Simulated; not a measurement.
# The (110) face of fcc Pd (8-atom slab): surface electronic structure, part 3 of 3

Wanted: the bands by layer, the work function or ionisation potential, and valence spectra of the (110) face of fcc Pd (8-atom slab). Spin–orbit coupling is left out of the bands unless a step names it.

DFT, PBEsol, plane-wave PAW, scalar-relativistic; PAW set soft_1.

So far, work function, upper face (eV): step 3 (relaxation) 4.85; step 4 (layer-resolved bands, DOS and potential) 4.85.

## Step 5: Z+1 stand-in on atom 1

System of this step: AgPd31. The cell holds 32 atoms: 1 Ag and 31 Pd. Its edges and angles: a = 7.786 Å, b = 5.506 Å, c = 22.635 Å, α = 90.0°, β = 90.0°, γ = 90.0°. It derives from Pd. Regions: L1, 4 atoms (1 Ag and 3 Pd); L2, 4 atoms (4 Pd); L3, 4 atoms (4 Pd); mid, 8 atoms (8 Pd); rest, 12 atoms (12 Pd). Vacuum lies along c.

An atom with a screened core hole acts much like the next element, so total energies with that element on different sites give core-level shifts. The cell is repeated 2×2×1 to part the stand-in from its images.

File input.yaml:

```yaml
crystal:
  lattice:
    - [7.786, 0.0, 0.0]
    - [0.0, 5.5055333984, 0.0]
    - [0.0, 0.0, 22.6346834471]
  atoms:
    - { symbol: Ag, position: [0.5, 0.0, 0.7066420577] }
    - { symbol: Pd, position: [0.5, 0.5, 0.7066420577] }
    - { symbol: Pd, position: [1.0, 0.0, 0.7066420577] }
    - { symbol: Pd, position: [1.0, 0.5, 0.7066420577] }
    - { symbol: Pd, position: [0.25, 0.25, 0.6524402987] }
    - { symbol: Pd, position: [0.25, 0.75, 0.6524402987] }
    - { symbol: Pd, position: [0.75, 0.25, 0.6524402987] }
    - { symbol: Pd, position: [0.75, 0.75, 0.6524402987] }
    - { symbol: Pd, position: [0.5, 0.0, 0.5899317097] }
    - { symbol: Pd, position: [0.5, 0.5, 0.5899317097] }
    - { symbol: Pd, position: [1.0, 0.0, 0.5899317097] }
    - { symbol: Pd, position: [1.0, 0.5, 0.5899317097] }
    - { symbol: Pd, position: [0.25, 0.25, 0.530404299] }
    - { symbol: Pd, position: [0.25, 0.75, 0.530404299] }
    - { symbol: Pd, position: [0.75, 0.25, 0.530404299] }
    - { symbol: Pd, position: [0.75, 0.75, 0.530404299] }
    - { symbol: Pd, position: [0.5, 0.0, 0.469595701] }
    - { symbol: Pd, position: [0.5, 0.5, 0.469595701] }
    - { symbol: Pd, position: [1.0, 0.0, 0.469595701] }
    - { symbol: Pd, position: [1.0, 0.5, 0.469595701] }
    - { symbol: Pd, position: [0.25, 0.25, 0.4100682903] }
    - { symbol: Pd, position: [0.25, 0.75, 0.4100682903] }
    - { symbol: Pd, position: [0.75, 0.25, 0.4100682903] }
    - { symbol: Pd, position: [0.75, 0.75, 0.4100682903] }
    - { symbol: Pd, position: [0.5, 0.0, 0.3475597013] }
    - { symbol: Pd, position: [0.5, 0.5, 0.3475597013] }
    - { symbol: Pd, position: [1.0, 0.0, 0.3475597013] }
    - { symbol: Pd, position: [1.0, 0.5, 0.3475597013] }
    - { symbol: Pd, position: [0.25, 0.25, 0.2933579423] }
    - { symbol: Pd, position: [0.25, 0.75, 0.2933579423] }
    - { symbol: Pd, position: [0.75, 0.25, 0.2933579423] }
    - { symbol: Pd, position: [0.75, 0.75, 0.2933579423] }
kpoints:
  mp_grid: { grid: [6, 8, 1] }
scf:
  occupations: { method: fermi_dirac, width: 0.05 }
  n_extra_bands: 10
hamiltonian:
  xc: pbesol
  pseudopotentials: { kind: paw, paw: { folder: soft_1 }, xc_functional: pbe }
output:
  forces: true
  write_potential: true
  volumetric_format: []
efield:
  axis: 3
  dipole_correction: true
```

The run is started by

```bash
> dft run input.yaml --threads 8 --pin off --max-ram 22528MiB --backend cpu --events-out ev --progress --plain --runs-dir out
```

Numbers of over 12 decimals in the logs are rounded to 6 here.

The program printed:

```text
[...]
Crystal: 32 atoms, lattice volume = 970.260 Å³
Basis set: ecut = 420 eV, 18879 PW (Γ), exchange–correlation on 108×80×320 points (8 copies of the dense FFT grid, shifted against one another)
Bands: 299, of which v1, the nominal top of the filled ones, is band 289 counted from 1 (288 counted from 0)
Symmetry: 4 space group operations
[...]
k-points: 20 of 48
[...]
SCF iter   1: F=—  HF=-221656.390740 eV  |F-HF|=—  |Δ(HF+E_count)|=         —  Δρ=1.21e-1  dr2=2.01e2  ethr=3.10e-3  p=0.000 e·Å  D=3.48e-7 V/Å  ΔV_dip=-0.00 eV  dr2_dipole=3.43e0  V_vac-E_F(+/−)=2.59/2.59 eV  ⟨swp⟩=5.5  Hψ=21264  notcnv=0
efield: sawtooth ramp at fractional position 0.9500 (placed from the atoms, in the widest stretch of the axis that holds none; the zero of the levels goes with the place), width 0.1000; the density the first Hamiltonian is built on has a dipole p = 0.000 e·Å; the dipole correction subtracts the counter field D = 3.48e-7 V/Å, which shifts the + side's vacuum level by -0.00 eV against the − side's; the planar-averaged density in the ramp window peaks in size at 1.2e-5 e/Å³
[...]
SCF iter   2: F=—  HF=-221670.482660 eV  |F-HF|=—  |Δ(HF+E_count)|=    1.41e1  Δρ=1.45e-1  dr2=1.81e2  ethr=3.10e-3  p=-0.003 e·Å  D=-5.53e-4 V/Å  ΔV_dip=0.01 eV  dr2_dipole=5.48e-2  V_vac-E_F(+/−)=4.45/4.44 eV  ⟨swp⟩=3.2  Hψ=17058  notcnv=0
[...]
SCF iter  16: F=-221620.051059 eV  HF=-221620.051059 eV  |F-HF|=2.01e-8  |Δ(HF+E_count)|=   3.06e-8  Δρ=1.20e-6  dr2=2.90e-8  ethr=1.73e-11  p=0.018 e·Å  D=3.28e-3 V/Å  ΔV_dip=-0.07 eV  dr2_dipole=3.55e-10  V_vac-E_F(+/−)=4.78/4.85 eV  ⟨swp⟩=10.2  Hψ=44192  notcnv=0
SCF 1 converged in 16 iterations: F = -221620.051059 eV  dr2 = 2.90e-8
[...]
SCF converged after 16 iterations
Free energy (F): -221620.051059 eV
[...]
Internal energy: -221619.465289 eV  (E = F + TS)
E sigma→0 (E₀):  -221619.758174 eV
Entropy (-TS):   -0.585770 eV (-18.305 meV/atom)
Fermi energy:    7.012181 eV
Dipole field:    D = 0.003296 V/Å  (p = 0.017674 e·Å, saw-weighted, corrected)
Work function:   Φ+ = 4.7753 eV   Φ− = 4.8499 eV
Levels:          The Fermi level and band energies are counted from a zero that moves with the ramp; work functions are not
[...]
--- Forces (eV/Å), atoms counted from 1 ---
  atom   1  Ag     0.00000000     0.00000000     1.03675169
  atom   2  Pd     0.00000000    -0.00000000    -0.02275746
  atom   3  Pd     0.00000000     0.00000000     0.02868656
  atom   4  Pd     0.00000000     0.00000000     0.04425404
  atom   5  Pd    -0.12655081     0.14883676    -0.13071554
  atom   6  Pd    -0.12655081    -0.14883676    -0.13071554
  atom   7  Pd     0.12655081     0.14883676    -0.13071554
  atom   8  Pd     0.12655081    -0.14883676    -0.13071554
  atom   9  Pd     0.00000000    -0.00000000    -0.33256909
  atom  10  Pd     0.00000000     0.00000000     0.01166479
  atom  11  Pd     0.00000000    -0.00000000    -0.02151543
  atom  12  Pd     0.00000000    -0.00000000    -0.17602401
  atom  13  Pd     0.02606247    -0.01468505    -0.09893879
  atom  14  Pd     0.02606247     0.01468505    -0.09893879
  atom  15  Pd    -0.02606247    -0.01468505    -0.09893879
  atom  16  Pd    -0.02606247     0.01468505    -0.09893879
  atom  17  Pd     0.00000000     0.00000000     0.00759890
  atom  18  Pd     0.00000000     0.00000000     0.10673058
  atom  19  Pd     0.00000000     0.00000000     0.12005498
  atom  20  Pd     0.00000000     0.00000000     0.13987452
  atom  21  Pd     0.00530062     0.00169780     0.03629012
  atom  22  Pd     0.00530062    -0.00169780     0.03629012
  atom  23  Pd    -0.00530062     0.00169780     0.03629012
  atom  24  Pd    -0.00530062    -0.00169780     0.03629012
  atom  25  Pd     0.00000000    -0.00000000    -0.02449621
  atom  26  Pd     0.00000000    -0.00000000    -0.01347768
  atom  27  Pd     0.00000000    -0.00000000    -0.00616548
  atom  28  Pd     0.00000000    -0.00000000    -0.00535623
  atom  29  Pd     0.00246158     0.00166453    -0.02993378
  atom  30  Pd     0.00246158    -0.00166453    -0.02993378
  atom  31  Pd    -0.00246158     0.00166453    -0.02993378
  atom  32  Pd    -0.00246158    -0.00166453    -0.02993378
  max |Σ_I F_I| component: 6.25e-5 eV/Å
--- Band table (eV; the first three rows and the last of 20) ---
  k-point 0: bands = [... 285 lower, 7.0473, 7.0504, 7.0674, 7.0910, 7.1564, 7.1724, 7.2058, 7.2363, ... 6 higher]
  k-point 1: bands = [... 285 lower, 7.0214, 7.0403, 7.0930, 7.1014, 7.1197, 7.1521, 7.1627, 7.1634, ... 6 higher]
  k-point 2: bands = [... 285 lower, 6.8958, 6.9007, 6.9040, 6.9728, 7.0840, 7.1799, 7.2564, 7.2669, ... 6 higher]
  k-point 19: bands = [... 285 lower, 6.9090, 6.9092, 6.9204, 6.9226, 6.9568, 6.9811, 6.9831, 7.0108, ... 6 higher]
```

It took 3.2 min on 8 threads of Arm Neoverse V2, shared host; peak memory 12 GiB; 26 min of CPU time.

Numbers from this step:

```
free energy             : -221620.0511 eV
energy at zero smearing : -221619.7582 eV
smearing term TS        : 0.5858 eV
Fermi energy            : 7.012 eV
symmetry operations     : 4
```

## Step 6: Z+1 stand-in on atom 5

System of this step: AgPd31. The cell holds 32 atoms: 31 Pd and 1 Ag. Its edges and angles: a = 7.786 Å, b = 5.506 Å, c = 22.635 Å, α = 90.0°, β = 90.0°, γ = 90.0°. It derives from Pd. Regions: L1, 4 atoms (4 Pd); L2, 4 atoms (1 Ag and 3 Pd); L3, 4 atoms (4 Pd); mid, 8 atoms (8 Pd); rest, 12 atoms (12 Pd). Vacuum lies along c.

The same swap on atom 5.

input.yaml, as its differences from that of step 5:

```diff
@@ -6,3 +6,3 @@
   atoms:
-    - { symbol: Ag, position: [0.5, 0.0, 0.7066420577] }
+    - { symbol: Pd, position: [0.5, 0.0, 0.7066420577] }
     - { symbol: Pd, position: [0.5, 0.5, 0.7066420577] }
@@ -10,3 +10,3 @@
     - { symbol: Pd, position: [1.0, 0.5, 0.7066420577] }
-    - { symbol: Pd, position: [0.25, 0.25, 0.6524402987] }
+    - { symbol: Ag, position: [0.25, 0.25, 0.6524402987] }
     - { symbol: Pd, position: [0.25, 0.75, 0.6524402987] }
```

The program printed:

```text
[...]
Crystal: 32 atoms, lattice volume = 970.260 Å³
Basis set: ecut = 420 eV, 18879 PW (Γ), exchange–correlation on 108×80×320 points (8 copies of the dense FFT grid, shifted against one another)
Bands: 299, of which v1, the nominal top of the filled ones, is band 289 counted from 1 (288 counted from 0)
Symmetry: 4 space group operations
[...]
k-point 0: bands = [... 285 lower, 7.0219, 7.0419, 7.0674, 7.0939, 7.1545, 7.1637, 7.1766, 7.1990, ... 6 higher]
  k-point 1: bands = [... 285 lower, 6.9630, 7.0610, 7.0834, 7.0850, 7.1026, 7.1340, 7.1494, 7.1577, ... 6 higher]
  k-point 2: bands = [... 285 lower, 6.8785, 6.8912, 6.8995, 6.9491, 7.0919, 7.1408, 7.2378, 7.2481, ... 6 higher]
  k-point 19: bands = [... 285 lower, 6.8719, 6.8975, 6.9083, 6.9369, 6.9441, 6.9668, 6.9735, 7.0244, ... 6 higher]
[key lines of the parts left out:]
SCF converged after 16 iterations
Free energy (F): -221619.684322 eV
Fermi energy:    7.002692 eV
Dipole field:    D = 0.002082 V/Å  (p = 0.011162 e·Å, saw-weighted, corrected)
Work function:   Φ+ = 4.8053 eV   Φ− = 4.8524 eV
```

It took 3.2 min on 8 threads; peak memory 12 GiB; 25 min of CPU time.

This step gave:

```
free energy             : -221619.6843 eV
energy at zero smearing : -221619.3899 eV
smearing term TS        : 0.5889 eV
Fermi energy            : 7.003 eV
```

## Step 7: Z+1 stand-in on atom 9

System of this step: AgPd31. The cell holds 32 atoms: 31 Pd and 1 Ag. Its edges and angles: a = 7.786 Å, b = 5.506 Å, c = 22.635 Å, α = 90.0°, β = 90.0°, γ = 90.0°. It derives from Pd. Regions: L1, 4 atoms (4 Pd); L2, 4 atoms (4 Pd); L3, 4 atoms (1 Ag and 3 Pd); mid, 8 atoms (8 Pd); rest, 12 atoms (12 Pd). Vacuum lies along c.

The same swap on atom 9.

input.yaml, as its differences from that of step 6:

```diff
@@ -10,3 +10,3 @@
     - { symbol: Pd, position: [1.0, 0.5, 0.7066420577] }
-    - { symbol: Ag, position: [0.25, 0.25, 0.6524402987] }
+    - { symbol: Pd, position: [0.25, 0.25, 0.6524402987] }
     - { symbol: Pd, position: [0.25, 0.75, 0.6524402987] }
@@ -14,3 +14,3 @@
     - { symbol: Pd, position: [0.75, 0.75, 0.6524402987] }
-    - { symbol: Pd, position: [0.5, 0.0, 0.5899317097] }
+    - { symbol: Ag, position: [0.5, 0.0, 0.5899317097] }
     - { symbol: Pd, position: [0.5, 0.5, 0.5899317097] }
```

The program printed:

```text
[...]
Crystal: 32 atoms, lattice volume = 970.260 Å³
Basis set: ecut = 420 eV, 18879 PW (Γ), exchange–correlation on 108×80×320 points (8 copies of the dense FFT grid, shifted against one another)
Bands: 299, of which v1, the nominal top of the filled ones, is band 289 counted from 1 (288 counted from 0)
Symmetry: 4 space group operations
[...]
k-point 0: bands = [... 285 lower, 7.0066, 7.0152, 7.0155, 7.0592, 7.1323, 7.1366, 7.1700, 7.1838, ... 6 higher]
  k-point 1: bands = [... 285 lower, 6.9639, 6.9865, 7.0510, 7.0611, 7.0732, 7.1129, 7.1364, 7.1454, ... 6 higher]
  k-point 2: bands = [... 285 lower, 6.8619, 6.8683, 6.8690, 6.9360, 7.0552, 7.1101, 7.1944, 7.2119, ... 6 higher]
  k-point 19: bands = [... 285 lower, 6.8288, 6.8483, 6.8641, 6.8987, 6.9258, 6.9353, 6.9528, 6.9841, ... 6 higher]
[key lines of the parts left out:]
SCF converged after 16 iterations
Free energy (F): -221619.593752 eV
Fermi energy:    6.975916 eV
Dipole field:    D = -0.001178 V/Å  (p = -0.006315 e·Å, saw-weighted, corrected)
Work function:   Φ+ = 4.8920 eV   Φ− = 4.8653 eV
```

Wall time 3.4 min (8 threads); peak memory 12 GiB; 26 min of CPU time.

Numbers from this step:

| Property | Result |
| --- | --- |
| free energy | -221619.5938 eV |
| energy at zero smearing | -221619.2978 eV |
| smearing term TS | 0.5919 eV |
| Fermi energy | 6.976 eV |

## Step 8: Z+1 stand-in on atom 13

System of this step: AgPd31. The cell holds 32 atoms: 31 Pd and 1 Ag. Cell: a = 7.786 Å, b = 5.506 Å, c = 22.635 Å, α = 90.0°, β = 90.0°, γ = 90.0°. It derives from Pd. Regions: L1, 4 atoms (4 Pd); L2, 4 atoms (4 Pd); L3, 4 atoms (4 Pd); mid, 8 atoms (1 Ag and 7 Pd); rest, 12 atoms (12 Pd). Vacuum lies along c.

The same swap on atom 13.

input.yaml, as its differences from that of step 7:

```diff
@@ -14,3 +14,3 @@
     - { symbol: Pd, position: [0.75, 0.75, 0.6524402987] }
-    - { symbol: Ag, position: [0.5, 0.0, 0.5899317097] }
+    - { symbol: Pd, position: [0.5, 0.0, 0.5899317097] }
     - { symbol: Pd, position: [0.5, 0.5, 0.5899317097] }
@@ -18,3 +18,3 @@
     - { symbol: Pd, position: [1.0, 0.5, 0.5899317097] }
-    - { symbol: Pd, position: [0.25, 0.25, 0.530404299] }
+    - { symbol: Ag, position: [0.25, 0.25, 0.530404299] }
     - { symbol: Pd, position: [0.25, 0.75, 0.530404299] }
```

The program printed:

```text
[...]
Crystal: 32 atoms, lattice volume = 970.260 Å³
Basis set: ecut = 420 eV, 18879 PW (Γ), exchange–correlation on 108×80×320 points (8 copies of the dense FFT grid, shifted against one another)
Bands: 299, of which v1, the nominal top of the filled ones, is band 289 counted from 1 (288 counted from 0)
Symmetry: 4 space group operations
[...]
k-point 0: bands = [... 285 lower, 7.0259, 7.0262, 7.0331, 7.0764, 7.1462, 7.1632, 7.1833, 7.1833, ... 6 higher]
  k-point 1: bands = [... 285 lower, 7.0060, 7.0221, 7.0646, 7.0714, 7.0854, 7.1003, 7.1433, 7.1523, ... 6 higher]
  k-point 2: bands = [... 285 lower, 6.8634, 6.8850, 6.8884, 6.9534, 7.0315, 7.1391, 7.1668, 7.2220, ... 6 higher]
  k-point 19: bands = [... 285 lower, 6.8680, 6.8854, 6.8983, 6.9093, 6.9386, 6.9529, 6.9587, 7.0032, ... 6 higher]
[key lines of the parts left out:]
SCF converged after 17 iterations
Free energy (F): -221619.643040 eV
Fermi energy:    6.988414 eV
Dipole field:    D = -0.000432 V/Å  (p = -0.002315 e·Å, saw-weighted, corrected)
Work function:   Φ+ = 4.8615 eV   Φ− = 4.8517 eV
```

Run time: 3.4 min. Hardware: 8 threads; peak memory 12 GiB; 27 min of CPU time.

This step gave:

```yaml
free_energy: -221619.6430 eV
energy_at_zero_smearing: -221619.3467 eV
smearing_term_ts: 0.5927 eV
fermi_energy: 6.988 eV
```

## Step 9: Shifts from the Z+1 runs

An atom with a screened core hole acts like the next element, so the difference of two such total energies is the shift between the two sites; positive is more bound. Shifts count from the last listed atom of each element.

| atom | region | replaced by | shell meant | free energy (eV) | shift (eV) |
| --- | --- | --- | --- | --- | --- |
| Pd1 | layer 1 | Ag | 3d | -221620.051 | -0.41 |
| Pd5 | layer 2 | Ag | 3d | -221619.684 | -0.04 |
| Pd9 | layer 3 | Ag | 3d | -221619.594 | +0.05 |
| Pd13 | middle | Ag | 3d | -221619.643 | +0.00 |

The stand-in's nearest image is 5.5 Å away. The method gives no absolute levels and the same shift for every shell of an atom.

## Step 10: Summary of results

| Item | Value |
| --- | --- |
| work function | 4.85 eV |
| Pd 4d centre of the filled part above −10 eV, from the plotted curve, middle | -2.65 eV |
| Pd 4d centre of the filled part above −10 eV, from the plotted curve, layer 1 | -2.06 eV |
| Pd 4d centre of the filled part above −10 eV, from the plotted curve, layer 3 | -2.71 eV |
| Pd core shifts among the listed atoms, from the last listed one | -0.41 to +0.05 eV |

What this shows: The Fermi level of the (110) face of fcc Pd (8-atom slab) lies 4.85 eV below the vacuum. Only the strongest levels a point were stored, too few to count surface states. Core shifts by the Z+1 route: Pd -0.41 to +0.05 eV. Among the sites run, the most bound Pd 3d level is that of Pd9 (layer 3), bonded to 12 Pd; the least bound, 0.46 eV shallower, that of Pd1 (layer 1), bonded to 7 Pd. Small or evenly spaced maxima in the DOS and spectra can be ripples of the k-mesh or the slab's few quantum-well levels. Spin–orbit coupling is left out, which matters for the heavy atoms here. The slab's own atoms span 9.4 Å, so bulk bands appear as a few quantum-well levels, and states of the two faces can mix.

[Logs are printed without paths, hosts, clocks, repeated set-up lines and the standing remarks that a program may print on its own settings, such as how far it seeks lower states.]

[Hosts, paths, dates, database ids (printed as entryN), source tags and the programs' standing remarks are cut or masked in the printed files.]

[Maps of the electrostatic potential energy from the program leave out the sawtooth potential of an applied field or a dipole correction, so their vacuum need not be flat; work functions include it.]
